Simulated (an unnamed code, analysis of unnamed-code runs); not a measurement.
## A hop of Mg in MgSc2S4 (Fd-3m), charge 0

How high is the barrier when Mg changes place in MgSc2S4 (Fd-3m)? The case: Mg_i by the interstitialcy path, charge 0, in a cell of 56 host atoms with 1 Mg put in.

Main program and level: unnamed code; plane-wave PAW DFT, PBEsol; nudged elastic band between two relaxed defect structures.

Most raw output is cut from this account.

In doubt: the saddle or end points were not verified (step 4), which bears on barriers.

## (1) The starting structure

The cell holds 57 atoms: 9 Mg, 16 Sc and 32 S. Its edges and angles: a = 10.581 Å, b = 10.581 Å, c = 10.581 Å, α = 90.0°, β = 90.0°, γ = 90.0°. It derives from MgSc2S4 (space group Fd-3m). Nearest the centre at fractional (0.250, 0.250, 0.129): Mg5 at 1.28 Å, Mg57 at 1.28 Å, S53 at 2.00 Å, S25 at 2.00 Å, Sc17 at 3.27 Å, Sc21 at 3.27 Å, S29 at 3.28 Å, S49 at 3.28 Å.

The cell's shortest repeat is 10.6 Å.

## (2) Relaxation of the start point, charge 0

The ends come first: from an unrelaxed start the top is counted from too high an energy, and the barrier comes out too low. Small random displacements break the symmetry of the ideal sites, so that the defect can distort if it gains by it.

q0.start/input.yaml reads:

```yaml
crystal:
  lattice:
    - [10.5807131, 0.0, 0.0]
    - [0.0, 10.5807131, 0.0]
    - [0.0, 0.0, 10.5807131]
  atoms:
    - { symbol: Mg, position: [0.0, 0.0, 0.0] }
    - { symbol: Mg, position: [0.0, 0.5, 0.5] }
    - { symbol: Mg, position: [0.5, 0.0, 0.5] }
    - { symbol: Mg, position: [0.5, 0.5, 0.0] }
    - { symbol: Mg, position: [0.25, 0.25, 0.25] }
    - { symbol: Mg, position: [0.25, 0.75, 0.75] }
    - { symbol: Mg, position: [0.75, 0.25, 0.75] }
    - { symbol: Mg, position: [0.75, 0.75, 0.25] }
[... 45 atom lines left out ...]
    - { symbol: S, position: [0.11691721, 0.88308279, 0.61691721] }
    - { symbol: S, position: [0.61691721, 0.38308279, 0.61691721] }
    - { symbol: S, position: [0.61691721, 0.88308279, 0.11691721] }
    - { symbol: Mg, position: [0.25, 0.25, 0.007651] }
basis:
  ecutwfc: 420
  xc_grid: 2
hamiltonian:
  xc: pbesol
kpoints:
  mp_grid: { grid: [1, 1, 1], shift: [0.25, 0.25, 0.25] }
scf:
  occupations: { method: fixed }
  max_iter: 100
output:
  forces: true
relax:
  f_tol: 0.02
  max_steps: 70
  random_displacement: { amplitude: 0.03, seed: 9672 }
```

On the command line:

```console
> dft run input.yaml --threads 32 --pin off --max-ram 84787MiB --backend cuda --events-out ev --progress --plain --runs-dir out --max-vram 78GiB
```

It took 5.6 s on 1 × NVIDIA GB200 with 32 threads of Arm Neoverse V2, shared host; peak memory 1.3 GiB; 21 s of CPU time.

Relaxation path:

```tsv
step	energy less that of the first step (eV)	largest force component (eV/Å)
1	0.0000	2.7819
2	-1.7789	1.1388
3	-2.2366	0.2788
4	-1.9781	0.5366
5	-2.2944	0.0530
6	-2.2968	0.0224
7	-2.2971	0.0264
8	-2.2972	0.0228
9	-2.2971	0.0243
10	-2.2974	0.0012
```

Relaxation steps 4, 9 were tried and not accepted.

The atoms that moved most (Å, from the sites as typed, ahead of the random displacement, the mean shift of all atoms taken out):

```tsv
atom	dx	dy	dz	length
Mg5	0.000	-0.002	0.427	0.427
Sc17	0.171	-0.178	-0.290	0.381
Sc21	-0.178	0.171	-0.288	0.380
Mg57	-0.016	-0.017	0.198	0.200
S33	0.009	-0.002	-0.162	0.162
S45	-0.002	0.009	-0.161	0.161
S25	0.022	-0.019	0.137	0.140
S53	-0.019	0.021	0.136	0.139
```

Neighbours of Mg57 at the end:

```tsv
atom	distance (Å)
S25	2.297
S53	2.297
S49	2.393
S29	2.404
Mg5	2.793
Sc21	2.839
Sc17	2.839
Mg1	3.737
Mg4	3.783
```

Numbers from this step:

```yaml
free_energy: -79407.5956 eV
r_m_s_move_of_the_farther_half_of_the_atoms: 0.05903 Å
largest_move_from_the_ideal_geometry_of_this_structure_a_common_shift_of_the_far_atoms_taken_out: 0.4254 Å
```

The relaxation gained 2.297 eV and ended with a largest force component of 0.0012 eV/Å.

## (3) Relaxation of the end point, charge 0

The end point is relaxed in the same cell and settings, so that the two energies compare. Atoms more than 3.2 Å from the middle of the hop start where the first relaxation left them, the nearer ones on or close to their ideal places, with small random displacements.

q0.end/input.yaml reads:

```yaml
crystal:
  lattice:
    - [10.5807131, 0.0, 0.0]
    - [0.0, 10.5807131, 0.0]
    - [0.0, 0.0, 10.5807131]
  atoms:
    - { symbol: Mg, position: [-0.00067354, -0.00069007, 0.00049994] }
    - { symbol: Mg, position: [-0.00567101, 0.50586516, 0.49713392] }
[... 1 atom line left out ...]
    - { symbol: Mg, position: [0.50039046, 0.50037022, -5.063e-05] }
    - { symbol: Mg, position: [0.25, 0.25, 0.4923] }
[... 11 atom lines left out ...]
    - { symbol: Sc, position: [0.39110778, 0.10807814, 0.84893936] }
[... 3 atom lines left out ...]
    - { symbol: Sc, position: [0.10807327, 0.39112261, 0.84909431] }
[... 3 atom lines left out ...]
    - { symbol: S, position: [0.38308279, 0.11691721, 0.11691721] }
[... 3 atom lines left out ...]
    - { symbol: S, position: [0.36307949, 0.3630398, 0.86873652] }
[... 7 atom lines left out ...]
    - { symbol: S, position: [0.10915343, 0.1091628, 0.38480247] }
[... 3 atom lines left out ...]
    - { symbol: S, position: [0.38995669, 0.38996349, 0.38572548] }
[... 7 atom lines left out ...]
    - { symbol: S, position: [0.13605563, 0.13601624, 0.86669633] }
[... 3 atom lines left out ...]
    - { symbol: S, position: [0.11691721, 0.38308279, 0.11691721] }
[... 3 atom lines left out ...]
    - { symbol: Mg, position: [0.25, 0.25, 0.25] }
basis:
  ecutwfc: 420
  xc_grid: 2
hamiltonian:
  xc: pbesol
kpoints:
  mp_grid: { grid: [1, 1, 1], shift: [0.25, 0.25, 0.25] }
scf:
  occupations: { method: fixed }
  max_iter: 100
output:
  forces: true
relax:
  f_tol: 0.02
  max_steps: 70
  random_displacement: { amplitude: 0.01, seed: 9672 }
```

Run time: 4.3 s. Hardware: 1 × NVIDIA GB200 with 32 threads; peak memory 1.3 GiB.

Step by step:

```tsv
step	energy less that of the first step (eV)	largest force component (eV/Å)
1	0.0000	4.2649
2	-2.6345	2.0799
3	-3.3592	0.3468
4	-3.4552	0.1828
5	-3.4774	0.1150
6	-3.4800	0.0178
7	-3.4800	0.0179
```

The atoms that moved most (Å, from the sites as typed, ahead of the random displacement):

```tsv
atom	dx	dy	dz	length
Mg57	0.002	0.001	-0.443	0.443
Sc13	0.133	0.132	0.359	0.405
Sc17	-0.144	0.137	0.315	0.372
Sc21	0.138	-0.144	0.314	0.371
Sc9	-0.145	-0.145	0.291	0.356
S41	-0.052	-0.053	-0.227	0.239
Mg5	0.024	0.027	-0.202	0.205
S29	0.043	0.043	0.184	0.193
```

Neighbours of Mg57 at the end:

```tsv
atom	distance (Å)
S25	2.320
S53	2.321
S41	2.607
S37	2.643
Mg5	2.805
S29	3.830
S49	3.891
Sc21	3.979
Sc17	3.979
```

Numbers from this step:

| Quantity | Value |
| --- | --- |
| free energy | -79407.5735 eV |
| r.m.s. move of the farther half of the atoms | 0.1115 Å |
| largest move from the ideal geometry of this structure, a common shift of the far atoms taken out | 0.4397 Å |

The relaxation gained 3.480 eV and ended with a largest force component of 0.018 eV/Å. The end lies 0.022 eV above the start.

## (4) Nudged elastic band, charge 0

5 movable images are laid between the ends on a pair-potential path, which keeps atoms from colliding in the first guess. Each image feels the true force across the path and a spring force along it. The highest image is set to climb to the top of the path.

This step: plane-wave PAW DFT, PBEsol; nudged elastic band between two relaxed defect structures.

q0.neb/input.yaml reads:

```yaml
crystal:
  lattice:
    - [10.5807131, 0.0, 0.0]
    - [0.0, 10.5807131, 0.0]
    - [0.0, 0.0, 10.5807131]
  atoms:
    - { symbol: Mg, position: [-0.00029994, -0.0006057, -0.00088209] }
    - { symbol: Mg, position: [-0.00529741, 0.50594953, 0.49575189] }
    - { symbol: Mg, position: [0.50627226, -0.00561709, 0.49572089] }
    - { symbol: Mg, position: [0.50076406, 0.50045459, -0.00143267] }
    - { symbol: Mg, position: [0.25025636, 0.24978241, 0.29029624] }
    - { symbol: Mg, position: [0.25017592, 0.74995353, 0.74640025] }
    - { symbol: Mg, position: [0.75021978, 0.24987863, 0.74640398] }
    - { symbol: Mg, position: [0.75015983, 0.74985685, 0.248535] }
    - { symbol: Sc, position: [0.12283139, 0.12257517, 0.62053754] }
    - { symbol: Sc, position: [0.12606095, 0.62988753, 0.12601843] }
    - { symbol: Sc, position: [0.63020602, 0.12577009, 0.12603083] }
    - { symbol: Sc, position: [0.62628935, 0.62599311, 0.62505667] }
    - { symbol: Sc, position: [0.37830901, 0.3780507, 0.62162271] }
    - { symbol: Sc, position: [0.37517697, 0.87047342, 0.12675074] }
    - { symbol: Sc, position: [0.87078747, 0.37488731, 0.12673343] }
    - { symbol: Sc, position: [0.87456806, 0.87427304, 0.62494521] }
    - { symbol: Sc, position: [0.39148138, 0.10816251, 0.84755733] }
    - { symbol: Sc, position: [0.37780495, 0.63020822, 0.3753284] }
    - { symbol: Sc, position: [0.86984818, 0.12262198, 0.37545647] }
    - { symbol: Sc, position: [0.87259951, 0.6275843, 0.87770418] }
    - { symbol: Sc, position: [0.10844687, 0.39120698, 0.84771228] }
    - { symbol: Sc, position: [0.12290246, 0.86954524, 0.37545307] }
    - { symbol: Sc, position: [0.63051231, 0.37752496, 0.37532918] }
    - { symbol: Sc, position: [0.62787525, 0.87230648, 0.87770498] }
    - { symbol: S, position: [0.38542305, 0.11509709, 0.12980921] }
    - { symbol: S, position: [0.38400623, 0.6173297, 0.61786125] }
    - { symbol: S, position: [0.8829839, 0.11619743, 0.61782825] }
    - { symbol: S, position: [0.88433484, 0.61631259, 0.11871962] }
    - { symbol: S, position: [0.36345309, 0.36312416, 0.86735449] }
    - { symbol: S, position: [0.36583154, 0.86883893, 0.36738943] }
    - { symbol: S, position: [0.86914439, 0.36555142, 0.3673792] }
    - { symbol: S, position: [0.86803333, 0.86774226, 0.8679993] }
    - { symbol: S, position: [0.3680293, 0.13294153, 0.61775899] }
    - { symbol: S, position: [0.36786958, 0.63095217, 0.13249718] }
    - { symbol: S, position: [0.87006081, 0.13352752, 0.13292263] }
    - { symbol: S, position: [0.8676108, 0.63314348, 0.63571112] }
    - { symbol: S, position: [0.10952703, 0.10924717, 0.38342044] }
    - { symbol: S, position: [0.11652909, 0.6217925, 0.88228417] }
    - { symbol: S, position: [0.62205313, 0.11623089, 0.88229385] }
    - { symbol: S, position: [0.61918094, 0.6188932, 0.38376617] }
    - { symbol: S, position: [0.39033029, 0.39004785, 0.38434345] }
    - { symbol: S, position: [0.38331908, 0.87748186, 0.88275195] }
    - { symbol: S, position: [0.87774708, 0.3830265, 0.88273837] }
    - { symbol: S, position: [0.88099119, 0.88070375, 0.38356647] }
    - { symbol: S, position: [0.13322194, 0.36775142, 0.61786345] }
    - { symbol: S, position: [0.13382439, 0.86975252, 0.13292288] }
    - { symbol: S, position: [0.63125829, 0.36757033, 0.13250125] }
    - { symbol: S, position: [0.63343658, 0.86731661, 0.63571029] }
    - { symbol: S, position: [0.13642923, 0.13610061, 0.8653143] }
    - { symbol: S, position: [0.13548268, 0.63118446, 0.36680941] }
    - { symbol: S, position: [0.63149151, 0.13520171, 0.36681477] }
    - { symbol: S, position: [0.63280564, 0.6325114, 0.86772474] }
    - { symbol: S, position: [0.11543095, 0.38508296, 0.12971973] }
    - { symbol: S, position: [0.11648891, 0.88271017, 0.61781666] }
    - { symbol: S, position: [0.61760621, 0.38371374, 0.61785461] }
    - { symbol: S, position: [0.61660722, 0.88403763, 0.11871944] }
    - { symbol: Mg, position: [0.24875311, 0.24837524, 0.0263577] }
basis:
  ecutwfc: 420
  xc_grid: 2
hamiltonian:
  xc: pbesol
kpoints:
  mp_grid: { grid: [1, 1, 1], shift: [0.25, 0.25, 0.25] }
scf:
  occupations: { method: fixed }
  max_iter: 100
output:
  forces: true
neb:
  images: 5
  f_tol: 0.04
  climbing: true
  initial_path: idpp
  max_iterations: 45
  order_check: false
  final_atoms:
    - { symbol: Mg, position: [-0.00454909, -0.00480132, 0.00036699] }
    - { symbol: Mg, position: [0.00011623, 0.50165541, 0.49863877] }
[... 1 atom line left out ...]
    - { symbol: Mg, position: [0.506878, 0.50663417, 0.00277137] }
    - { symbol: Mg, position: [0.25291621, 0.25293552, 0.47055708] }
[... 11 atom lines left out ...]
    - { symbol: Sc, position: [0.37815155, 0.12144882, 0.87600254] }
[... 3 atom lines left out ...]
    - { symbol: Sc, position: [0.1216973, 0.37791728, 0.87605738] }
[... 3 atom lines left out ...]
    - { symbol: S, position: [0.39131282, 0.10976059, 0.11306027] }
[... 3 atom lines left out ...]
    - { symbol: S, position: [0.36772463, 0.36747653, 0.88343028] }
[... 7 atom lines left out ...]
    - { symbol: S, position: [0.11672815, 0.11645255, 0.36812737] }
[... 3 atom lines left out ...]
    - { symbol: S, position: [0.38562821, 0.38536317, 0.36159615] }
[... 7 atom lines left out ...]
    - { symbol: S, position: [0.13358336, 0.13333551, 0.87722208] }
[... 3 atom lines left out ...]
    - { symbol: S, position: [0.11002318, 0.39105564, 0.1131067] }
[... 3 atom lines left out ...]
    - { symbol: Mg, position: [0.25082242, 0.25053164, 0.20546354] }
```

Wall time 23 s (1 × NVIDIA GB200 with 32 threads); peak memory 1.9 GiB; 93 s of CPU time.

The path, image by image:

```tsv
image	path (Å)	energy (eV)	Mg5: x, y, z (Å)
0	0.000	0.0000	2.648, 2.643, 3.072
1	1.194	-0.2740	1.935, 3.354, 3.544
2	2.388	-0.8370	1.725, 3.660, 3.726
3	3.582	-0.9370	2.030, 3.368, 4.122
4	4.777	-0.4510	2.660, 2.675, 4.684
5	5.971	0.0410	2.669, 2.665, 4.928
6	6.381	0.0230	2.676, 2.676, 4.979
```

This step gave:

| Quantity | Value |
| --- | --- |
| free energy | -79407.5546 eV |
| barrier forward | 0.04106 eV |
| barrier backward | 0.01890 eV |
| end less start | 0.02216 eV |
| hop length | 1.895 Å |

Track of the atom that was set to move:

```tsv
image	x (Å)	y (Å)	z (Å)	nearest neighbour	distance (Å)
0	2.632	2.628	0.279	S	2.297
1	2.639	2.615	0.481	S	2.272
2	2.051	1.96	1.026	S	2.31
3	1.644	1.524	1.508	S	2.462
4	1.735	1.731	1.567	S	2.424
5	2.401	2.399	2.085	S	2.318
6	2.654	2.651	2.174	S	2.32
```

The band met its tolerance of 0.04 eV/Å after 17 iterations, with image 5 on top (the start counts as 0). Mg5, which moves farthest between the ends, has 4 S at 2.32 to 2.64 Å nearest at the start and 4 S at 2.28 to 2.42 Å at the top. Image 3 lies 0.937 eV under the start, so a lower structure than the start lies on the path, and the climb from it is at least 0.98 eV. In at least one step between neighbouring images a covalent bond changes partner or an atom goes far. The images sample such a step coarsely, so the top may lie higher.

## (5) Single point at the start point, PBEsol, denser k-mesh

Three single points on a mesh of more k-points (start, top, end) test the sampling. The start is shown; top and end are run alike.

This step: plane-wave PAW DFT, PBEsol; single point of a defect supercell on a structure of the PBEsol path.

q0.start.mesh/input.yaml reads:

```yaml
crystal:
  lattice:
    - [10.5807131, 0.0, 0.0]
    - [0.0, 10.5807131, 0.0]
    - [0.0, 0.0, 10.5807131]
  atoms:
    - { symbol: Mg, position: [-0.00029994, -0.0006057, -0.00088209] }
    - { symbol: Mg, position: [-0.00529741, 0.50594953, 0.49575189] }
[... 1 atom line left out ...]
    - { symbol: Mg, position: [0.50076406, 0.50045459, -0.00143267] }
    - { symbol: Mg, position: [0.25025636, 0.24978241, 0.29029624] }
[... 11 atom lines left out ...]
    - { symbol: Sc, position: [0.39148138, 0.10816251, 0.84755733] }
[... 3 atom lines left out ...]
    - { symbol: Sc, position: [0.10844687, 0.39120698, 0.84771228] }
[... 3 atom lines left out ...]
    - { symbol: S, position: [0.38542305, 0.11509709, 0.12980921] }
[... 3 atom lines left out ...]
    - { symbol: S, position: [0.36345309, 0.36312416, 0.86735449] }
[... 7 atom lines left out ...]
    - { symbol: S, position: [0.10952703, 0.10924717, 0.38342044] }
[... 3 atom lines left out ...]
    - { symbol: S, position: [0.39033029, 0.39004785, 0.38434345] }
[... 7 atom lines left out ...]
    - { symbol: S, position: [0.13642923, 0.13610061, 0.8653143] }
[... 3 atom lines left out ...]
    - { symbol: S, position: [0.11543095, 0.38508296, 0.12971973] }
[... 3 atom lines left out ...]
    - { symbol: Mg, position: [0.24875311, 0.24837524, 0.0263577] }
basis:
  ecutwfc: 420
  xc_grid: 2
hamiltonian:
  xc: pbesol
kpoints:
  mp_grid: { grid: [2, 2, 2], shift: [0.5, 0.5, 0.5] }
scf:
  occupations: { method: fixed }
  max_iter: 100
output:
  forces: true
  eigenvalues: true
checkpoint:
  write: "../q0.start.mesh.run"
  compress: false
  write_wavefunctions: false
  write_every: 100000
```

Elapsed: 2.4 s, on 1 × NVIDIA GB200 with 32 threads; peak memory 1.2 GiB; 4.8 s of CPU time.

Read from the output:

```yaml
free_energy: -79407.5799 eV
```

## (6) Barrier from single points, PBEsol, denser k-mesh

Analysis of the runs above: barrier from PBEsol single points on the PBEsol path.

It gives:

| Item | Value |
| --- | --- |
| barrier forward | 0.01554 eV |
| barrier backward | 0.01274 eV |
| end less start | 0.002793 eV |

This gives 0.016 eV against the band's 0.041 eV (backward 0.013 against 0.019 eV). This mesh holds only the band's own point and its sign variants, so it tests the average over those and no finer sampling.

## (7) Summary of results

| Property | Result |
| --- | --- |
| barrier forward | 0.04 eV (in doubt, see below) |
| barrier backward | 0.02 eV |
| end less start | 0.02 eV |
| hop length | 1.90 Å |
| band iterations, as the log counts them | 17 |
| barrier from single points, PBEsol, denser k-mesh | 0.02 eV (in doubt, see below) |

The top of the band lies 0.04 eV above the start and 0.02 eV above the end. Image 3 lies 0.937 eV under the start, so a lower structure than the start lies on the path, and the climb from it is at least 0.98 eV. In at least one step between neighbouring images a covalent bond changes partner or an atom goes far. The images sample such a step coarsely, so the top may lie higher. On the mesh of more k-points the top lies 0.02 eV above the start and 0.01 eV above the end, so the band's own sampling is not converged. The move is shared: Mg5 goes 1.91 Å and Mg57, whose hop length is listed, 1.90 Å. The order of the top as a saddle was not checked for all atoms, so a bent path could be lower. Keep in mind: one k-point off the zone centre stands for the whole zone.

[Logs are printed without paths, hosts, clocks, repeated set-up lines and the standing remarks that a program may print on its own settings, such as how far it seeks lower states.]

[Hosts, paths, dates, database ids (printed as entryN), source tags and the programs' standing remarks are cut or masked in the printed files.]
